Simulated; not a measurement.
**CaAl2SiO6 (C2): the host for defect calculations**

Aim: the runs on the perfect crystal CaAl2SiO6 (C2) that a defect calculation needs first.

Program: an electronic-structure code. Level of theory: plane-wave PAW DFT, PBEsol; single point of the host's primitive cell on a dense mesh; PAW set soft_1, in the first sound run; inputs show where later runs differ. Results are calculated unless marked as measured.

Report form: the programs' logs are mostly left out.

**1. The starting structure**

The structure is monoclinic, space group C2 (No. 5). The conventional cell has a = 9.625 Å, b = 8.623 Å, c = 5.278 Å, α = 90.00°, β = 105.94°, γ = 90.00°. Ca has 8 O at 2.37 to 2.53 Å nearest. Ca has 8 O at 2.36 to 2.52 Å nearest. Nearest to Al lie 4 O at 1.73 to 1.78 Å. Nearest to Al lie 6 O at 1.84 to 2.01 Å. Nearest to Al lie 6 O at 1.89 to 2.03 Å. Nearest to Si lie 4 O at 1.62 to 1.65 Å. Farther neighbours and most contacts between anions are not listed.

**2. Primitive cell on a dense mesh**

A dense mesh gives the host's converged energy, against which the supercell's sampling is tested.

Contents of dense/input.yaml:

```yaml
crystal:
  lattice:
    - [4.8125973616, -4.3113314834, 0.0068615684]
    - [4.8125973616, 4.3113314834, 0.0068615684]
    - [-1.4568410419, 0.0, 5.072811741]
  atoms:
    - { symbol: Ca, position: [0.3118398546, 0.6881601454, 0.0] }
    - { symbol: Ca, position: [0.6880770581, 0.3119229419, 0.5] }
    - { symbol: Al, position: [0.3848771246, 0.1853066669, 0.96238049] }
    - { symbol: Al, position: [0.8146933331, 0.6151228754, 0.03761951] }
    - { symbol: Al, position: [0.9112236237, 0.0887763763, 0.0] }
    - { symbol: Al, position: [0.0898031068, 0.9101968932, 0.5] }
    - { symbol: Si, position: [0.6130533011, 0.8055639368, 0.5329712855] }
    - { symbol: Si, position: [0.1944360632, 0.3869466989, 0.4670287145] }
    - { symbol: O, position: [0.1788532455, 0.0118181965, 0.863368191] }
    - { symbol: O, position: [0.6437688049, 0.1002924557, 0.0750292823] }
    - { symbol: O, position: [0.3732243045, 0.3429620597, 0.7238749401] }
    - { symbol: O, position: [0.9881818035, 0.8211467545, 0.136631809] }
    - { symbol: O, position: [0.8997075443, 0.3562311951, 0.9249707177] }
    - { symbol: O, position: [0.6570379403, 0.6267756955, 0.2761250599] }
    - { symbol: O, position: [0.8049743813, 0.9696755135, 0.6175136141] }
    - { symbol: O, position: [0.3733509694, 0.9048606044, 0.4438349097] }
    - { symbol: O, position: [0.6187650259, 0.6713323669, 0.7643368684] }
    - { symbol: O, position: [0.0303244865, 0.1950256187, 0.3824863859] }
    - { symbol: O, position: [0.0951393956, 0.6266490306, 0.5561650903] }
    - { symbol: O, position: [0.3286676331, 0.3812349741, 0.2356631316] }
basis:
  ecutwfc: 420
  xc_grid: 2
hamiltonian:
  xc: pbesol
  pseudopotentials: { kind: paw, paw: { folder: soft_1 }, xc_functional: pbe }
kpoints:
  mp_grid: { grid: [5, 5, 6] }
scf:
  occupations: { method: fermi_dirac, width: 0.01 }
  max_iter: 80
```

On the command line:

```bash
$ dft run input.yaml --threads 4 --pin off --max-ram 7536MiB --backend cpu --events-out ev --progress --plain --runs-dir out
```

Wall time 42 s (4 threads of Arm Neoverse N1, shared host); peak memory 0.93 GiB.

**3. Self-consistent run**

This step: plane-wave PAW DFT, PBEsol; single point of the defect-free supercell, a test of its k-points; PAW set soft_1.

System of this step: CaAl2SiO6 (C2). The cell holds 80 atoms: 8 Ca, 16 Al, 8 Si and 48 O. Its edges and angles: a = 10.110 Å, b = 9.623 Å, c = 12.923 Å, α = 50.7°, β = 62.5°, γ = 81.8°.

Contents of pristine.sampling/input.yaml:

```yaml
crystal:
  lattice:
    - [-1.4568410419, 8.6226629668, 5.072811741]
    - [8.1683536812, 0.0, 5.0865348778]
    - [9.6251947232, 8.6226629668, 0.0137231368]
  atoms:
    - { symbol: Ca, position: [0.3440800727, 0.6559199273, 0.3440800727] }
    - { symbol: Ca, position: [0.3440800727, 0.6559199273, 0.8440800727] }
    - { symbol: Ca, position: [0.8440800727, 0.1559199273, 0.3440800727] }
    - { symbol: Ca, position: [0.8440800727, 0.1559199273, 0.8440800727] }
    - { symbol: Ca, position: [0.405961471, 0.094038529, 0.405961471] }
    - { symbol: Ca, position: [0.405961471, 0.094038529, 0.905961471] }
    - { symbol: Ca, position: [0.905961471, 0.594038529, 0.405961471] }
    - { symbol: Ca, position: [0.905961471, 0.594038529, 0.905961471] }
[... 68 atom lines left out ...]
    - { symbol: O, position: [0.4534977492, 0.7821653824, 0.0727859213] }
    - { symbol: O, position: [0.4534977492, 0.7821653824, 0.5727859213] }
    - { symbol: O, position: [0.9534977492, 0.2821653824, 0.0727859213] }
    - { symbol: O, position: [0.9534977492, 0.2821653824, 0.5727859213] }
basis:
  ecutwfc: 420
  xc_grid: 2
hamiltonian:
  xc: pbesol
  pseudopotentials: { kind: paw, paw: { folder: soft_1 }, xc_functional: pbe }
kpoints:
  mp_grid: { grid: [1, 1, 1], shift: [0.25, 0.25, 0.25] }
scf:
  occupations: { method: fermi_dirac, width: 0.01 }
  max_iter: 80
```

Wall time 27 s (4 threads); peak memory 1.6 GiB; 100 s of CPU time.

Numbers from this step:

```yaml
energy_over_dense_mesh: 3.17e-4 eV/atom
```

**4. Defect free supercell relaxed from its symmetric sites**

This cell, the one that will hold the defects, is built from the relaxed host. Its coarser k-points can move the atoms a little, so it is relaxed from the symmetric sites, as the reference for the test of stability.

This step: plane-wave PAW DFT, PBEsol; relaxation of the defect-free supercell from its symmetric sites; PAW set soft_1.

pristine.symmetric/input.yaml, as its differences from pristine.sampling/input.yaml of step 3:

```diff
@@ -97 +97,12 @@
   max_iter: 80
+output:
+  forces: true
+relax:
+  f_tol: 0.01
+  max_steps: 60
+  escape_saddle: false
+checkpoint:
+  write: "../pristine.symmetric.run"
+  compress: false
+  write_wavefunctions: false
+  write_every: 100000
```

Wall time 40 s (4 threads); peak memory 1.6 GiB; 2.5 min of CPU time.

Hardly anything moved in the relaxation; the energy changed by under 0.2 meV an atom.

**5. Defect free supercell relaxed from displaced atoms**

This step: plane-wave PAW DFT, PBEsol; relaxation of the defect-free supercell from random displacements, a test of the host's stability; PAW set soft_1.

pristine.rattled/input.yaml, as its differences from pristine.symmetric/input.yaml of step 4:

```diff
@@ -101,6 +101,6 @@
   f_tol: 0.01
-  max_steps: 60
-  escape_saddle: false
+  max_steps: 120
+  random_displacement: { amplitude: 0.08, seed: 7755 }
 checkpoint:
-  write: "../pristine.symmetric.run"
+  write: "../pristine.rattled.run"
   compress: false
```

Elapsed: 100 s, on 4 threads; peak memory 1.6 GiB; 6.3 min of CPU time.

The steps of the relaxation:

| step | energy less that of the first step (eV) | largest force component (eV/Å) |
| --- | --- | --- |
| 1 | 0.0000 | 4.4158 |
| 2 | -3.3898 | 3.0023 |
| 3 | -5.0525 | 0.1326 |
| 4 | -5.0759 | 0.0224 |
| 5 | -5.0763 | 0.0031 |

The relaxation ends 63 meV an atom lower than the displaced start, with a largest force component of 0.0031 eV/Å.

**6. Results**

* supercell relaxed in its symmetry less the displaced and relaxed one: 0.000 eV
* energy an atom at one point at (¼, ¼, ¼) less that on the dense mesh: 0.000 eV

**Reading.** Step 5: The energy fell by 5.076 eV from the randomly displaced start; the atoms end within 0.005 Å of the sites as typed, once the mean shift is taken out. The displaced cell ends within 0.01 eV of the symmetric one relaxed in its symmetry, so no lower structure shows in this supercell. All at zero temperature.

[Logs are printed without paths, hosts, clocks, repeated set-up lines and the standing remarks that a program may print on its own settings, such as how far it seeks lower states.]

[Hosts, paths, dates, database ids (printed as entryN), source tags and the programs' standing remarks are cut or masked in the printed files.]

[Runs of the host that timed out are not shown.]

[For some hosts the program warned that the k-mesh of the response run may be too coarse for force constants and the static dielectric constant; such warnings are not always shown.]
